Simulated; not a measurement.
# The hydrogen interstitial H_i (bond centre, by O) in SnO2 (P4_2/mnm) at charge +1, part 2 of 2

Wanted: the geometry of H_i (bond centre, by O) at charge +1 in SnO2 (P4_2/mnm), and the states that it brings. We take a cell of 72 host atoms with 1 H put in.

Plane-wave PAW DFT, PBEsol; relaxation and single points of a defect supercell at fixed charge in a uniform background.

So far: Starting point; Relaxing the atoms, PBEsol.

**3. Levels and charges at this geometry**

Level of this step: plane-wave PAW DFT, PBEsol; single point of a charged defect supercell on the structure relaxed with PBEsol; PAW set soft_1.

The relaxed structure is kept and the sampling changed to a 2×2×2 shifted mesh. This run also reports how far each state near the gap is spread.

The sampling is now a 2×2×2 shifted mesh.

The input, qp1.point/input.yaml:

```yaml
crystal:
  checkpoint: "../qp1.relax.run"
  host: checkpoint
total_charge: 1
basis:
  ecutwfc: 420
  xc_grid: 2
hamiltonian:
  xc: pbesol
  pseudopotentials: { kind: paw, paw: { folder: soft_1 }, xc_functional: pbe }
kpoints:
  mp_grid: { grid: [2, 2, 2], shift: [0.5, 0.5, 0.5] }
scf:
  occupations: { method: fermi_dirac, width: 0.01 }
  max_iter: 80
output:
  forces: true
  eigenvalues: true
  charged_corrections:
    epsilon: [4.6, 4.6, 4.91]
    static_epsilon: [13.48, 13.48, 10.41]
    defect_position: [0.447964, 0.54474, 0.583333]
  eigenstates: { localisation: true }
  populations: true
  band_densities: [{ bands: [v1, v1] }, { bands: [c1, c1] }]
  write_density: true
  write_potential: true
  volumetric_format: npy
  elf: true
checkpoint:
  read: "../qp1.relax.run"
  write: "../qp1.point.run"
  compress: false
  write_wavefunctions: false
  write_every: 100000
```

Run with:

```sh
> dft run input.yaml --threads 4 --pin off --max-ram 15073MiB --backend cpu --events-out ev --progress --plain --runs-dir out
```

Numbers of over 12 decimals in the logs are rounded to 6 here.

Output:

```text
[...]
crystal.checkpoint: the structure is that of <dir>, a `relax` run, at its step 12: its result, under pbesol at a charge of 1 e; 73 atoms read, 0 with a starting moment; crystal.structure_sha256 for this input is
[...]
Crystal: 73 atoms, lattice volume = 876.309 Å³
Basis set: ecut = 420 eV, 17113 PW (Γ), exchange–correlation on 128×128×144 points (8 copies of the dense FFT grid, shifted against one another)
Bands: 385, of which v1, the nominal top of the filled ones, is band 312 counted from 1 (311 counted from 0)
Symmetry: 1 space group operations
[...]
k-points: 4 of 8 (time reversal used)
[...]
Stability of the state it starts from, as read at its close in the unpolarized treatment: not read negative (Ritz values of 1 − χ₀K, real part plus size of imaginary part, from 1.1 to 1.2, by its mixing steps under no symmetry)
[...]
iter 1 solved again at ethr=1.18e-7 eV; its pass at ethr=3.10e-3 eV (dr2=7.39e-4 eV) is discarded
[...]
SCF iter   6: F=-169745.484474 eV  HF=-169745.484474 eV  |F-HF|=7.86e-10  |Δ(HF+E_count)|=   2.14e-8  Δρ=9.98e-7  dr2=5.27e-9  ethr=1.60e-11  ⟨swp⟩=9.0  Hψ=9167  notcnv=0
SCF 1 converged in 6 iterations: F = -169745.484474 eV  dr2 = 5.27e-9
[...]
SCF converged after 6 iterations
Free energy (F): -169745.484474 eV
[...]
Internal energy: -169745.484474 eV  (E = F + TS)
E sigma→0 (E₀):  -169745.484474 eV
Fermi energy:    10.080188 eV
[...]
--- Forces (eV/Å), atoms counted from 1 ---
  atom   1  Sn    -0.00939541     0.01154811    -0.00007629
  atom   2  Sn     0.00698436    -0.00656323    -0.00044720
  [... 15 atoms left out ...]
  atom  18  O     -0.00315371    -0.00941236     0.00496130
  [... 6 atoms left out ...]
  atom  25  Sn    -0.01486352    -0.01593587    -0.00053944
  [... 2 atoms left out ...]
  atom  28  O      0.01148621     0.00148226     0.00487443
  [... 5 atoms left out ...]
  atom  34  O      0.00298583    -0.00125219     0.00006441
  [... 1 atom left out ...]
  atom  36  O      0.00963251     0.00634267     0.00184840
  [... 10 atoms left out ...]
  atom  47  O      0.00821965    -0.00492279    -0.00289410
  [... 14 atoms left out ...]
  atom  62  Sn    -0.01322059     0.01274356     0.01094735
  [... 5 atoms left out ...]
  atom  68  Sn    -0.01346954     0.00596755    -0.00731584
  atom  69  O      0.00083341     0.00480174    -0.00214940
  [... 3 atoms left out ...]
  atom  73  H     -0.00699648     0.00076695    -0.00427139
  max |Σ_I F_I| component: 1.25e-5 eV/Å
[...]
F Makov-Payne    = n/a  (the rows are of the electrons' constant alone; dft place-levels tells what screens the charge)
[...]
--- Band table (eV) ---
[...]
[... further k-points left out ...]
--- Löwdin populations: 73 sites ---
  site symbol       q [e]
     0     Sn     12.2759
     1     Sn     12.2708
  [... 15 atoms left out ...]
    17      O      6.7967
  [... 6 atoms left out ...]
    24     Sn     12.2764
  [... 2 atoms left out ...]
    27      O      6.6568
  [... 5 atoms left out ...]
    33      O      6.7865
  [... 1 atom left out ...]
    35      O      6.7871
  [... 10 atoms left out ...]
    46      O      6.7820
  [... 14 atoms left out ...]
    61     Sn     12.2771
  [... 5 atoms left out ...]
    67     Sn     12.2771
    68      O      6.7889
  [... 3 atoms left out ...]
    72      H      0.6229
  spilling = 0.004833 (of n_electrons = 624.000000)
--- Band densities, each state counted as filled ---
  window                                       electrons  max residual (eV)  cut levels
  bands: [v1, v1]                               2.000000             2.3e-9           0
  bands: [c1, c1]                               2.000000             2.4e-4           0
```

The job ended after 1.8 min (4 threads of Arm Neoverse V2, shared host; peak memory 5.7 GiB; 7 min of CPU time).

Under PBEsol at a 2×2×2 shifted mesh the largest force component on this structure is 0.02 eV/Å.

States next to the filling edge at the first k-point, on the run's own zero (eigenstates.tsv). The participation number counts the atoms that a state is spread over, of 73; bands count from 0.

| spin | band | energy (eV) | occupation | participation | largest share on | share |
| --- | --- | --- | --- | --- | --- | --- |
| both | 306 | 8.545 | 2.00 | 33.8 | O70 | 0.06 |
| both | 307 | 8.558 | 2.00 | 33.6 | O10 | 0.07 |
| both | 308 | 8.626 | 2.00 | 32.7 | O60 | 0.07 |
| both | 309 | 8.659 | 2.00 | 34.8 | O58 | 0.05 |
| both | 310 | 8.678 | 2.00 | 35.1 | O24 | 0.06 |
| both | 311 | 8.971 | 2.00 | 44.0 | O60 | 0.03 |
| both | 312 | 11.191 | 0.00 | 70.9 | Sn62 | 0.02 |
| both | 313 | 12.638 | 0.00 | 55.6 | Sn68 | 0.04 |
| both | 314 | 12.698 | 0.00 | 57.0 | Sn26 | 0.03 |
| both | 315 | 12.879 | 0.00 | 69.5 | Sn62 | 0.02 |
| both | 316 | 13.386 | 0.00 | 61.1 | Sn7 | 0.02 |

Under PBEsol at the first k-point of a 2×2×2 shifted mesh, the highest filled state is spread over 44 of 73 atoms, and the lowest empty one, 2.22 eV above it, is spread over 71 of 73 atoms.

Löwdin populations of the atoms near the centre, and their excess over far atoms of the same element, which can also hold differences between inequivalent host sites (the log counts sites from 0):

```
atom  distance from the centre (Å)  electrons  excess
 O28                          1.07      6.657  -0.132
Sn68                          1.15     12.277   0.004
 H73                          1.66      0.623       -
 O47                          2.11      6.782  -0.007
 O18                          2.26      6.797   0.008
 O69                          2.33      6.789   0.000
 O34                          2.48      6.786  -0.003
Sn62                          2.57     12.277   0.004
```

Smooth density of the highest filled band in the ac plane at fractional y = 0.545, through the centre, with atoms of Sn and O and H within 0.45 Å of it.

Ten steps, logarithmic in the rise over the least value, from '_' (0.00 × 1e-2 Å⁻³) to '@' (4.04 × 1e-2 Å⁻³), each cell a mean:
```
______::--==--..________________..--==--::____________
________......____..::..__________......____..--::..__
______....______::++**==..________________::==####==__
____..::::....::==##@@##....____......__..--**@@@@**__
____..::........==**%%**....____....____..--**%%%%++__
________________::====--__________________..--++++::__
________......____....____________..::..______....____
______..::--::..________________..----::..____________
______..::::::..________________..::--::..____________
________......____________________......____..::::..__
__________________......__________________..==****--__
______....______..::::..________....____..--++%%@@++__
______....________..::..________..________::++##%%==__
__________________________________________..::====::__
______....::....__________________::::::..____....____
______..::--::..________________..----::..____________
______..::::..__________________..::::::..____________
________________..::::..____________..______::----..__
______....____..--++**++....____________..::++####==__
____..::::....::==##@@##....____..........--**@@@@**..
____......____..--**%%**....____....____..--**%%%%++__
________________..--==::__________________..--++==::__
______..::--::..__________________::--::..____....____
______::====--::..______________..--====::..__________
```
Columns run along a (9.5 Å), rows up along c (9.6 Å). Atoms in or near the plane, at fractional coordinates: Sn at (0.00, 0.00), Sn at (0.00, 0.33), O at (0.38, 0.50), Sn at (0.00, 0.67), Sn at (0.50, 0.00), H at (0.30, 0.50).

Smooth density of the lowest empty band in the ac plane at fractional y = 0.545, through the centre, with atoms of Sn and O and H within 0.45 Å of it.

Values in units of 1e-2 Å⁻³, 13 rows by 16 columns, each cell a mean:
```
0.5 0.4 0.1 0.0 0.0 0.1 0.3 0.4 0.5 0.4 0.1 0.0 0.0 0.1 0.2 0.4
0.2 0.2 0.1 0.0 0.0 0.1 0.6 0.3 0.2 0.2 0.1 0.0 0.0 0.1 0.5 0.2
0.2 0.2 0.1 0.0 0.0 0.1 0.7 0.3 0.2 0.2 0.1 0.0 0.0 0.1 0.6 0.3
0.4 0.5 0.1 0.0 0.0 0.1 0.3 0.5 0.6 0.5 0.1 0.0 0.0 0.1 0.2 0.4
0.3 0.5 0.1 0.0 0.0 0.1 0.4 0.7 0.5 0.5 0.1 0.0 0.0 0.1 0.4 0.4
0.4 0.3 0.1 0.1 0.1 0.1 0.4 0.3 0.5 0.3 0.1 0.0 0.0 0.0 0.2 0.2
0.1 0.1 0.1 0.1 0.1 0.3 1.6 0.2 0.2 0.1 0.0 0.0 0.0 0.1 0.9 0.4
0.5 0.4 0.1 0.0 0.0 0.1 0.2 0.5 0.7 0.4 0.1 0.0 0.0 0.0 0.2 0.3
0.2 0.5 0.1 0.0 0.0 0.1 0.5 0.6 0.4 0.5 0.1 0.0 0.0 0.1 0.4 0.4
0.5 0.4 0.1 0.0 0.0 0.0 0.2 0.4 0.6 0.4 0.1 0.0 0.0 0.0 0.2 0.3
0.1 0.1 0.0 0.0 0.0 0.1 1.0 0.4 0.1 0.1 0.1 0.0 0.0 0.1 0.8 0.3
0.3 0.2 0.1 0.0 0.0 0.1 0.3 0.2 0.3 0.2 0.1 0.0 0.0 0.0 0.2 0.2
0.3 0.5 0.1 0.0 0.0 0.1 0.4 0.4 0.3 0.4 0.1 0.0 0.0 0.1 0.3 0.4
```
Columns run along a (9.5 Å), rows up along c (9.6 Å). Atoms in or near the plane, at fractional coordinates: Sn at (0.00, 0.00), Sn at (0.00, 0.33), O at (0.38, 0.50), Sn at (0.00, 0.67), Sn at (0.50, 0.00), H at (0.30, 0.50).

Electrostatic potential energy in the ac plane at fractional y = 0.545, through the centre, with atoms of Sn and O and H within 0.45 Å of it. With pseudopotentials it is smooth inside the atoms' cores, unlike the true potential.

Ten even steps from '0' (-21 eV) to '9' (16 eV), each cell a mean:
```
412799999973032158999998612
126899999986311479999999751
678999999965667789999998556
889999999710488899999994027
788999999831577889999996237
357899999986533579999999764
103799999985100158999998720
621689999974033048999998513
412799999985011158999998612
125899999887422478999999752
678999987424777889999997556
889999851000688899999994017
788999864102788899999996237
357899988766655689999998764
103799999986200268999998720
621689999974033048999998513
412799999984022048999998612
125899999986311378999999752
678999999964666789999998556
889999999710488899999994027
888999999832578899999996237
357899999987534689999999764
103799999984010268999998720
621689999972164048999998503
```
Columns run along a (9.5 Å; values clipped at the 3rd and 97th percentile), rows up along c (9.6 Å). Atoms in or near the plane, at fractional coordinates: Sn at (0.00, 0.00), Sn at (0.00, 0.33), O at (0.38, 0.50), Sn at (0.00, 0.67), Sn at (0.50, 0.00), H at (0.30, 0.50).

**4. What came out**

* charge: +1
* total moment: none, the run has no spin polarisation
* energy gained in the first finished relaxation of this state as set up: 12.20 eV, from the start as set up
* largest displacement from the places given at the start: 1.66 Å
* neighbours of H73: O 1.01, O 1.98, O 2.33, O 2.33, Sn 2.44, O 2.50, O 2.50 Å
* highest filled state at the first k-point: spread over 44 of 73 atoms
* lowest empty state at the first k-point: 2.22 eV above it, spread over 71 of 73 atoms

**Reading.** At charge +1 the cell relaxes by 12.20 eV from its start (a figure that depends in part on that start) in its first finished relaxation; after the last one (PBEsol) atoms stand up to 1.66 Å from the places given at the start; at the first k-point the highest filled state is spread over 44 of 73 atoms and the lowest empty one lies 2.22 eV above it. The energy fell by 12.202 eV from the randomly displaced start; against the sites as typed, H73 ends farthest off, by 1.66 Å, once the mean shift is taken out. H73 ends 1.66 Å from where it was put, so the defect's name tells the start alone. What this leaves open: PBEsol makes the gap too small and tends to spread out bound carriers; spin–orbit coupling, which can matter with heavy atoms, is left out.

[Logs are printed without paths, hosts, clocks, repeated set-up lines and the standing remarks that a program may print on its own settings, such as how far it seeks lower states.]

[Hosts, paths, dates, database ids (printed as entryN), source tags and the programs' standing remarks are cut or masked in the printed files.]

[A defect's name tells the site on which it was built; relaxed atoms can leave that site.]

[For some hosts the program warned that the k-mesh of the response run may be too coarse for force constants and the static dielectric constant; such warnings are not shown here.]
